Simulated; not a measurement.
## The vacancy V_O in Li2O (Fm-3m) at charge +2

Wanted: the geometry of V_O at charge +2 in Li2O (Fm-3m), and the states that it brings. We take a cell of 81 host atoms with 1 O taken out.

Calculated with an electronic-structure code; plane-wave PAW DFT, PBEsol; relaxation and single points of a defect supercell at fixed charge in a uniform background.

## Step 1: Starting point

The cell holds 80 atoms: 54 Li and 26 O. Its edges and angles: a = 9.712 Å, b = 9.712 Å, c = 9.712 Å, α = 60.0°, β = 60.0°, γ = 60.0°. It derives from Li2O (space group Fm-3m). Nearest the centre at fractional (0.667, 0.333, 0.667): Li62 at 1.98 Å, Li58 at 1.98 Å, Li44 at 1.98 Å, Li40 at 1.98 Å, Li31 at 1.98 Å, Li34 at 1.98 Å, Li71 at 1.98 Å, Li68 at 1.98 Å. The cell carries charge +2.

Screening for the image-charge correction: ε∞ = 2.94, ε0 = 7.44, from a response run on this crystal (DFPT, PBEsol) at that run's own cell.

The cell's shortest repeat is 9.7 Å.

## Step 2: Geometry, PBEsol

Each atom starts 0.05 Å or so off its site in a random direction: a symmetric start keeps its symmetry, and would miss off-centre moves and Jahn–Teller distortions. Forces are taken at one point at (¼, ¼, ¼). The cell holds 2 electrons fewer than the neutral one, with a uniform background that keeps it neutral on the whole.

qp2.relax/input.yaml reads:

```yaml
crystal:
  lattice:
    - [0.0, 6.86718926, 6.86718926]
    - [6.86718926, 0.0, 6.86718926]
    - [6.86718926, 6.86718926, 0.0]
  atoms:
    - { symbol: Li, position: [0.25, 0.25, 0.25] }
    - { symbol: Li, position: [0.08333333, 0.08333333, 0.08333333] }
    - { symbol: O, position: [0.0, 0.0, 0.0] }
    - { symbol: Li, position: [0.25, 0.25, 0.58333333] }
    - { symbol: Li, position: [0.08333333, 0.08333333, 0.41666667] }
    - { symbol: O, position: [0.0, 0.0, 0.33333333] }
    - { symbol: Li, position: [0.25, 0.25, 0.91666667] }
    - { symbol: Li, position: [0.08333333, 0.08333333, 0.75] }
    - { symbol: O, position: [0.0, 0.0, 0.66666667] }
    - { symbol: Li, position: [0.25, 0.58333333, 0.25] }
    - { symbol: Li, position: [0.08333333, 0.41666667, 0.08333333] }
    - { symbol: O, position: [0.0, 0.33333333, 0.0] }
    - { symbol: Li, position: [0.25, 0.58333333, 0.58333333] }
    - { symbol: Li, position: [0.08333333, 0.41666667, 0.41666667] }
    - { symbol: O, position: [0.0, 0.33333333, 0.33333333] }
    - { symbol: Li, position: [0.25, 0.58333333, 0.91666667] }
    - { symbol: Li, position: [0.08333333, 0.41666667, 0.75] }
    - { symbol: O, position: [0.0, 0.33333333, 0.66666667] }
    - { symbol: Li, position: [0.25, 0.91666667, 0.25] }
    - { symbol: Li, position: [0.08333333, 0.75, 0.08333333] }
    - { symbol: O, position: [0.0, 0.66666667, 0.0] }
    - { symbol: Li, position: [0.25, 0.91666667, 0.58333333] }
    - { symbol: Li, position: [0.08333333, 0.75, 0.41666667] }
    - { symbol: O, position: [0.0, 0.66666667, 0.33333333] }
    - { symbol: Li, position: [0.25, 0.91666667, 0.91666667] }
    - { symbol: Li, position: [0.08333333, 0.75, 0.75] }
    - { symbol: O, position: [0.0, 0.66666667, 0.66666667] }
    - { symbol: Li, position: [0.58333333, 0.25, 0.25] }
    - { symbol: Li, position: [0.41666667, 0.08333333, 0.08333333] }
    - { symbol: O, position: [0.33333333, 0.0, 0.0] }
    - { symbol: Li, position: [0.58333333, 0.25, 0.58333333] }
    - { symbol: Li, position: [0.41666667, 0.08333333, 0.41666667] }
    - { symbol: O, position: [0.33333333, 0.0, 0.33333333] }
    - { symbol: Li, position: [0.58333333, 0.25, 0.91666667] }
    - { symbol: Li, position: [0.41666667, 0.08333333, 0.75] }
    - { symbol: O, position: [0.33333333, 0.0, 0.66666667] }
    - { symbol: Li, position: [0.58333333, 0.58333333, 0.25] }
    - { symbol: Li, position: [0.41666667, 0.41666667, 0.08333333] }
    - { symbol: O, position: [0.33333333, 0.33333333, 0.0] }
    - { symbol: Li, position: [0.58333333, 0.58333333, 0.58333333] }
    - { symbol: Li, position: [0.41666667, 0.41666667, 0.41666667] }
    - { symbol: O, position: [0.33333333, 0.33333333, 0.33333333] }
    - { symbol: Li, position: [0.58333333, 0.58333333, 0.91666667] }
    - { symbol: Li, position: [0.41666667, 0.41666667, 0.75] }
    - { symbol: O, position: [0.33333333, 0.33333333, 0.66666667] }
    - { symbol: Li, position: [0.58333333, 0.91666667, 0.25] }
    - { symbol: Li, position: [0.41666667, 0.75, 0.08333333] }
    - { symbol: O, position: [0.33333333, 0.66666667, 0.0] }
    - { symbol: Li, position: [0.58333333, 0.91666667, 0.58333333] }
    - { symbol: Li, position: [0.41666667, 0.75, 0.41666667] }
    - { symbol: O, position: [0.33333333, 0.66666667, 0.33333333] }
    - { symbol: Li, position: [0.58333333, 0.91666667, 0.91666667] }
    - { symbol: Li, position: [0.41666667, 0.75, 0.75] }
    - { symbol: O, position: [0.33333333, 0.66666667, 0.66666667] }
    - { symbol: Li, position: [0.91666667, 0.25, 0.25] }
    - { symbol: Li, position: [0.75, 0.08333333, 0.08333333] }
    - { symbol: O, position: [0.66666667, 0.0, 0.0] }
    - { symbol: Li, position: [0.91666667, 0.25, 0.58333333] }
    - { symbol: Li, position: [0.75, 0.08333333, 0.41666667] }
    - { symbol: O, position: [0.66666667, 0.0, 0.33333333] }
    - { symbol: Li, position: [0.91666667, 0.25, 0.91666667] }
    - { symbol: Li, position: [0.75, 0.08333333, 0.75] }
    - { symbol: O, position: [0.66666667, 0.0, 0.66666667] }
    - { symbol: Li, position: [0.91666667, 0.58333333, 0.25] }
    - { symbol: Li, position: [0.75, 0.41666667, 0.08333333] }
    - { symbol: O, position: [0.66666667, 0.33333333, 0.0] }
    - { symbol: Li, position: [0.91666667, 0.58333333, 0.58333333] }
    - { symbol: Li, position: [0.75, 0.41666667, 0.41666667] }
    - { symbol: O, position: [0.66666667, 0.33333333, 0.33333333] }
    - { symbol: Li, position: [0.91666667, 0.58333333, 0.91666667] }
    - { symbol: Li, position: [0.75, 0.41666667, 0.75] }
    - { symbol: Li, position: [0.91666667, 0.91666667, 0.25] }
    - { symbol: Li, position: [0.75, 0.75, 0.08333333] }
    - { symbol: O, position: [0.66666667, 0.66666667, 0.0] }
    - { symbol: Li, position: [0.91666667, 0.91666667, 0.58333333] }
    - { symbol: Li, position: [0.75, 0.75, 0.41666667] }
    - { symbol: O, position: [0.66666667, 0.66666667, 0.33333333] }
    - { symbol: Li, position: [0.91666667, 0.91666667, 0.91666667] }
    - { symbol: Li, position: [0.75, 0.75, 0.75] }
    - { symbol: O, position: [0.66666667, 0.66666667, 0.66666667] }
  host:
    repeats: [3, 3, 3]
    atoms:
      - { symbol: Li, position: [0.75, 0.75, 0.75] }
      - { symbol: Li, position: [0.25, 0.25, 0.25] }
      - { symbol: O, position: [0.0, 0.0, 0.0] }
total_charge: 2
basis:
  ecutwfc: 420
  xc_grid: 2
hamiltonian:
  xc: pbesol
  pseudopotentials: { kind: paw, paw: { folder: soft_1 }, xc_functional: pbe }
kpoints:
  mp_grid: { grid: [1, 1, 1], shift: [0.25, 0.25, 0.25] }
scf:
  occupations: { method: fixed }
  max_iter: 100
output:
  forces: true
  charged_corrections:
    epsilon: 2.94
    static_epsilon: 7.44
    defect_position: [0.666667, 0.333333, 0.666667]
relax:
  f_tol: 0.02
  max_steps: 80
  random_displacement: { amplitude: 0.05, seed: 5460 }
checkpoint:
  write: "../qp2.relax.run"
  compress: false
  write_wavefunctions: true
  write_every: 100000
```

Run with:

```bash
$ dft run input.yaml --threads 4 --pin off --max-ram 7536MiB --backend cpu --events-out ev --progress --plain --runs-dir out
```

Numbers of over 12 decimals in the logs are rounded to 6 here.

What it wrote:

```text
[... repeated set-up lines and file paths are left out, and long positions are rounded to six places ...]
Engine: dft, aarch64-unknown-linux-gnu
Pseudopotentials: kind: paw
Pseudopotential: Li, paw, valence charge 3, recommended cutoff 420 eV (normal), soft_1/Li.paw
Pseudopotential: O, paw, valence charge 6, recommended cutoff 420 eV (normal), soft_1/O.paw
Functional definition: PBEsol
  exchange = pbesol_x
  correlation = pbesol_c
Crystal: 80 atoms, lattice volume = 647.690 Å³
Basis set: ecut = 420 eV, 12627 PW (Γ), exchange–correlation on 144×144×144 points (8 copies of the dense FFT grid, shifted against one another)
Bands: 238, of which v1, the nominal top of the filled ones, is band 158 counted from 1 (157 counted from 0)
Symmetry: 1 space group operations
k-points: 1
Non-local potential: Li, projectors of the file, l = 0: 3, l = 1: 2, l = 2: 1
Non-local potential: O, projectors of the file, l = 0: 2, l = 1: 2, l = 2: 1
PAW form: soft (Blöchl's): semilocal exchange-correlation on the pseudo side does not see the compensation charge
PAW frozen core: O, regenerated for the run's functional, and the local potential with it (the file was generated under x = pbe(κ = 0.804, μ = 0.219515), c = pbe(β = 0.066725))
PAW one-centre angular grid: Li, 110 points (default); XC on 64 Gauss nodes
PAW one-centre angular grid: O, 110 points (default); XC on 64 Gauss nodes
Initial density: superposition of atomic densities (chi_scale 0.1, normalization cell, long waves kept (reshape's long-wave potential 0.41 eV rms))
Initial wavefunctions: pseudopotential atomic-orbital guess
Functional: x = pbesol(κ = 0.804, μ = 0.123457), c = pbesol(β = 0.046)
SCF iter   1: F=—  HF=-25628.005066 eV  |F-HF|=—  |Δ(HF+E_count)|=         —  Δρ=5.24e-2  dr2=1.52e1  ethr=3.10e-3  ⟨swp⟩=4.0  Hψ=728  notcnv=0  defer=73
preconditioner: auto → Resta (q_TF=auto, 2.421 Å⁻¹)  ε∞=2.9  [insulator: Δε(μ)=1.161 eV  Ē_g=15.362 eV  n_scr=168 (ndim 8)  ℏωp=21.0 eV  f_vac=0.000  ε∞_Penn≈2.9]
SCF iter   2: F=—  HF=-25627.727756 eV  |F-HF|=—  |Δ(HF+E_count)|=   2.77e-1  Δρ=3.11e-2  dr2=4.74e0  ethr=3.10e-3  ⟨swp⟩=2.0  Hψ=250  notcnv=0  defer=76
SCF iter   3: F=—  HF=-25628.717556 eV  |F-HF|=—  |Δ(HF+E_count)|=   9.90e-1  Δρ=2.06e-2  dr2=8.20e0  ethr=1.50e-3  ⟨swp⟩=2.0  Hψ=244  notcnv=0  defer=76
SCF iter   4: F=—  HF=-25629.001398 eV  |F-HF|=—  |Δ(HF+E_count)|=   2.84e-1  Δρ=1.73e-2  dr2=3.07e0  ethr=1.50e-3  ⟨swp⟩=4.0  Hψ=263  notcnv=0  defer=78
SCF iter   5: F=—  HF=-25628.458733 eV  |F-HF|=—  |Δ(HF+E_count)|=   5.43e-1  Δρ=5.80e-3  dr2=6.41e-1  ethr=9.72e-4  ⟨swp⟩=2.0  Hψ=248  notcnv=0  defer=78
SCF iter   6: F=—  HF=-25628.385480 eV  |F-HF|=—  |Δ(HF+E_count)|=   7.33e-2  Δρ=3.73e-3  dr2=2.40e-1  ethr=2.03e-4  ⟨swp⟩=3.0  Hψ=241  notcnv=0  defer=78
SCF iter   7: F=—  HF=-25628.382972 eV  |F-HF|=—  |Δ(HF+E_count)|=   2.51e-3  Δρ=2.52e-3  dr2=3.95e-2  ethr=7.59e-5  ⟨swp⟩=2.0  Hψ=163  notcnv=0  defer=78
SCF iter   8: F=—  HF=-25628.378324 eV  |F-HF|=—  |Δ(HF+E_count)|=   4.65e-3  Δρ=1.29e-3  dr2=2.18e-2  ethr=1.25e-5  ⟨swp⟩=2.0  Hψ=245  notcnv=0  defer=78
SCF iter   9: F=—  HF=-25628.377391 eV  |F-HF|=—  |Δ(HF+E_count)|=   9.33e-4  Δρ=6.96e-4  dr2=4.84e-3  ethr=6.90e-6  ⟨swp⟩=1.0  Hψ=162  notcnv=0  defer=76
SCF iter  10: F=—  HF=-25628.377515 eV  |F-HF|=—  |Δ(HF+E_count)|=   1.24e-4  Δρ=2.42e-4  dr2=2.46e-4  ethr=1.53e-6  ⟨swp⟩=1.0  Hψ=238  notcnv=0  defer=76
SCF iter  11: F=—  HF=-25628.377483 eV  |F-HF|=—  |Δ(HF+E_count)|=   3.18e-5  Δρ=1.78e-4  dr2=4.44e-4  ethr=7.79e-8  ⟨swp⟩=2.0  Hψ=255  notcnv=0  defer=76
SCF iter  12: F=—  HF=-25628.377472 eV  |F-HF|=—  |Δ(HF+E_count)|=   1.10e-5  Δρ=1.41e-4  dr2=3.12e-4  ethr=7.79e-8  ⟨swp⟩=2.0  Hψ=172  notcnv=0  defer=76
SCF iter  13: F=—  HF=-25628.377464 eV  |F-HF|=—  |Δ(HF+E_count)|=   8.38e-6  Δρ=5.29e-5  dr2=4.31e-5  ethr=7.79e-8  ⟨swp⟩=1.0  Hψ=162  notcnv=0  defer=76
SCF iter  14: F=—  HF=-25628.377463 eV  |F-HF|=—  |Δ(HF+E_count)|=   9.49e-7  Δρ=2.95e-5  dr2=1.35e-5  ethr=1.36e-8  ⟨swp⟩=1.0  Hψ=162  notcnv=0  defer=76
SCF iter  15: F=-25628.377462 eV  HF=-25628.377463 eV  |F-HF|=1.01e-6  |Δ(HF+E_count)|=   5.22e-7  Δρ=1.71e-5  dr2=1.42e-6  ethr=3.16e-9  ⟨swp⟩=3.0  Hψ=450  notcnv=0
SCF 1 converged in 15 iterations: F = -25628.377462 eV  dr2 = 1.42e-6
  greatest PAW one-centre occupation: 1.000 electrons in one spin orbital (limit 2), on the Li atom at site 7 (counted from 0), in its partial waves of l = 0
relax step   1: F+E_penalty+E_count = -25628.37746153 eV  Δ(F+E_penalty+E_count) = +0.000e0 eV  max|allowed force component| = 1.419e0 eV/Å  Δτ_max = 0.0000 Å  (15 SCF iters, dr2 threshold 1.00e-5 eV, accepted)
[... the SCF cycles and remarks between the steps are left out from here to the last step ...]
relax step   2: F+E_penalty+E_count = -25630.97470527 eV  Δ(F+E_penalty+E_count) = -2.597e0 eV  max|allowed force component| = 8.321e-1 eV/Å  Δτ_max = 0.1851 Å  (7 SCF iters, dr2 threshold 1.00e-4 eV, accepted)
relax step   3: F+E_penalty+E_count = -25632.07970409 eV  Δ(F+E_penalty+E_count) = -1.105e0 eV  max|allowed force component| = 4.342e-1 eV/Å  Δτ_max = 0.1954 Å  (7 SCF iters, dr2 threshold 4.33e-5 eV, accepted)
relax step   4: F+E_penalty+E_count = -25632.22032499 eV  Δ(F+E_penalty+E_count) = -1.406e-1 eV  max|allowed force component| = 1.153e-1 eV/Å  Δτ_max = 0.0513 Å  (5 SCF iters, dr2 threshold 5.13e-5 eV, accepted)
relax step   5: F+E_penalty+E_count = -25632.24079739 eV  Δ(F+E_penalty+E_count) = -2.047e-2 eV  max|allowed force component| = 1.250e-2 eV/Å  Δτ_max = 0.0175 Å  (6 SCF iters, dr2 threshold 9.37e-7 eV, accepted)
iter 1 solved again at ethr=1.08e-10 eV; its pass at ethr=3.10e-3 eV (dr2=3.42e-7 eV) is discarded
SCF iter   1: F=—  HF=-25632.240961 eV  |F-HF|=—  |Δ(HF+E_count)|=         —  Δρ=8.12e-6  dr2=3.43e-7  ethr=1.08e-10  ⟨swp⟩=1.0  Hψ=545  notcnv=0  defer=72
SCF iter   2: F=—  HF=-25632.240797 eV  |F-HF|=—  |Δ(HF+E_count)|=   1.64e-4  Δρ=4.57e-6  dr2=1.61e-7  ethr=1.08e-10  ⟨swp⟩=2.0  Hψ=324  notcnv=0  defer=72
SCF iter   3: F=-25632.240797 eV  HF=-25632.240797 eV  |F-HF|=4.49e-8  |Δ(HF+E_count)|=   1.43e-7  Δρ=4.01e-6  dr2=8.83e-8  ethr=3.16e-11  ⟨swp⟩=3.0  Hψ=558  notcnv=0
SCF 6 converged in 3 iterations: F = -25632.240797 eV  dr2 = 8.83e-8
relax step   6: F+E_penalty+E_count = -25632.24079739 eV  Δ(F+E_penalty+E_count) = -6.381e-9 eV  max|allowed force component| = 1.252e-2 eV/Å  Δτ_max = 0.0000 Å  (3 SCF iters, accepted)
NSCF: frozen V_eff on 1 k-points
the band table was solved once a step of the walk had ended and its energy, with any forces and stress, was formed, with the checks that follow a solve (1160 applications of the Hamiltonian). They found nothing against the state; [...]
SCF converged after 3 iterations
Free energy (F): -25632.240797 eV
Harris-Foulkes:  -25632.240797 eV  (|F-HF|=4.49e-8)
Internal energy: -25632.240797 eV  (E = F + TS)
E sigma→0 (E₀):  -25632.240797 eV
Fermi energy:    2.828769 eV
--- Per-component energies (eV) ---
  E_band       = -4608.492067
  E_kinetic    = 5344.287322
  E_local      = -15917.865053  (includes V_loc(G=0)·N_el)
  E_nonlocal   = 334.550436
  E_hartree    = 5343.152570
  E_xc         = -2357.345842
  E_vxc        = -3034.889185  (∫ρ·V_xc dr)
  E_paw        = -5306.579385  (= ΣΔE_a)
  E_vpaw       = -2020.893284  (= ΣTr[D̂ρ^β])
  E_aug_tail   = 0.035725  (compensation charges beyond the density's cutoff)
  E_ewald      = -13073.394054
  E_core_change = 0.917486  (= ΣΔE_core)
  E_smearing   = -0.000000  (= −TS)
  E_closure    = -0.000000  (closes the sum)
  E_deformation_potential = 35.206531  (in the stress; not in F)
  Σ components = -25632.240797   (vs F -25632.240797, Δ=0.00e0)
--- Forces (eV/Å), atoms counted from 1 ---
  atom   1  Li     0.00348058     0.00307733    -0.00229154
  atom   2  Li    -0.00191370     0.00036131    -0.00144047
  [... 28 atoms left out ...]
  atom  31  Li     0.00292962    -0.00087543     0.00348899
  [... 2 atoms left out ...]
  atom  34  Li    -0.00255292     0.00047237     0.00071236
  [... 5 atoms left out ...]
  atom  40  Li    -0.00283233     0.00145567    -0.00275801
  [... 3 atoms left out ...]
  atom  44  Li    -0.00380162     0.00277855     0.00025578
  [... 13 atoms left out ...]
  atom  58  Li     0.00100736    -0.00293997     0.00006059
  [... 3 atoms left out ...]
  atom  62  Li     0.00572441    -0.00234590     0.00518692
  [... 3 atoms left out ...]
  atom  66  O      0.00925828     0.00349914    -0.00151262
  [... 1 atom left out ...]
  atom  68  Li    -0.00164691     0.00494679    -0.00196421
  [... 2 atoms left out ...]
  atom  71  Li    -0.00708160    -0.00107633    -0.00344415
  [... 8 atoms left out ...]
  atom  80  O      0.00522023    -0.00160249     0.00268686
  max |Σ_I F_I| component: 7.48e-6 eV/Å
--- Charged-cell corrections in eV (Makov–Payne, q = +2.000 e, ε = 7.440) ---
  F (periodic)     = -25632.240797  (uncorrected; the corrections below are reported, never added to it)
  E_corr1          = +1.292189  (monopole, q²α_M/2εL)
  F Makov-Payne    = -25630.948608  (F + E_corr1; no measured alignment; for a localised charge, not one spread in a band: unchecked)
  no potential alignment in this run, which stands beside a crystal: run the host's input off dft write-host-input, and read the two finished runs by dft place-levels (neither reads a slab, a wire or a sheet, whose cell leaves a vacuum)
--- Band table (eV) ---
  k-point 0: bands = ["-39.5212", "-39.5005", "-39.4985", "-39.4974", [... 230 left out ...] "15.9990", "16.0072", "16.0643", "16.1032"]
--- Relaxed structure (6 steps of the walk, 6 accepted, 0 SCFs on fresh bases) ---
  F+E_penalty+E_count = -25632.24079739 eV   max|allowed force component| = 1.252e-2 eV/Å
  atoms:
    - { symbol: Li, position: [0.250934, 0.249173, 0.250353] }
    - { symbol: Li, position: [0.084857, 0.079709, 0.084535] }
    [... 28 atoms left out ...]
    - { symbol: Li, position: [0.570050, 0.236314, 0.569707] }
    [... 2 atoms left out ...]
    - { symbol: Li, position: [0.570222, 0.236507, 0.956436] }
    [... 5 atoms left out ...]
    - { symbol: Li, position: [0.570055, 0.623561, 0.569709] }
    [... 3 atoms left out ...]
    - { symbol: Li, position: [0.376681, 0.430260, 0.763347] }
    [... 13 atoms left out ...]
    - { symbol: Li, position: [0.956796, 0.236450, 0.569892] }
    [... 3 atoms left out ...]
    - { symbol: Li, position: [0.763855, 0.042712, 0.763480] }
    [... 3 atoms left out ...]
    - { symbol: O, position: [0.667002, 0.333359, -0.002210] }
    [... 1 atom left out ...]
    - { symbol: Li, position: [0.763642, 0.430248, 0.376414] }
    [... 2 atoms left out ...]
    - { symbol: Li, position: [0.763781, 0.430499, 0.763482] }
    [... 8 atoms left out ...]
    - { symbol: O, position: [0.666946, 0.664768, 0.666559] }
```

Wall time 41 s (4 threads of Arm Neoverse V1, shared host); peak memory 1.2 GiB; 2.6 min of CPU time.

Relaxation path:

| step | energy less that of the first step (eV) | largest force component (eV/Å) |
| --- | --- | --- |
| 1 | 0.0000 | 1.4190 |
| 2 | -2.5972 | 0.8321 |
| 3 | -3.7022 | 0.4342 |
| 4 | -3.8429 | 0.1153 |
| 5 | -3.8633 | 0.0125 |
| 6 | -3.8633 | 0.0125 |

The atoms that moved most (Å, from the sites as typed, ahead of the random displacement):

| atom | dx | dy | dz | length |
| --- | --- | --- | --- | --- |
| Li71 | 0.189 | 0.187 | 0.188 | 0.325 |
| Li31 | -0.187 | -0.185 | -0.187 | 0.323 |
| Li62 | -0.185 | 0.187 | -0.185 | 0.322 |
| Li40 | 0.184 | -0.185 | 0.184 | 0.319 |
| Li44 | 0.186 | -0.184 | -0.183 | 0.319 |
| Li68 | -0.182 | -0.183 | 0.185 | 0.318 |
| Li34 | 0.181 | 0.182 | -0.184 | 0.316 |
| Li58 | -0.184 | 0.183 | 0.181 | 0.316 |

The largest force component ends at 0.0125 eV/Å, within the tolerance of 0.02 eV/Å. The energy fell by 3.86 eV, counted from the randomly displaced start.

The atoms nearest to the centre after the run:

| atom | distance (Å) |
| --- | --- |
| Li34 | 2.298 |
| Li44 | 2.299 |
| Li58 | 2.301 |
| Li40 | 2.301 |
| Li68 | 2.302 |
| Li31 | 2.304 |
| Li62 | 2.304 |
| Li71 | 2.308 |

(Part 1 of 2 ends here.)

[Logs are printed without paths, hosts, clocks, repeated set-up lines and the standing remarks that a program may print on its own settings, such as how far it seeks lower states.]

[Hosts, paths, dates, database ids (printed as entryN), source tags and the programs' standing remarks are cut or masked in the printed files.]

[A defect's name tells the site on which it was built; relaxed atoms can leave that site.]

[For some hosts the program warned that the k-mesh of the response run may be too coarse for force constants and the static dielectric constant; such warnings are not shown here.]
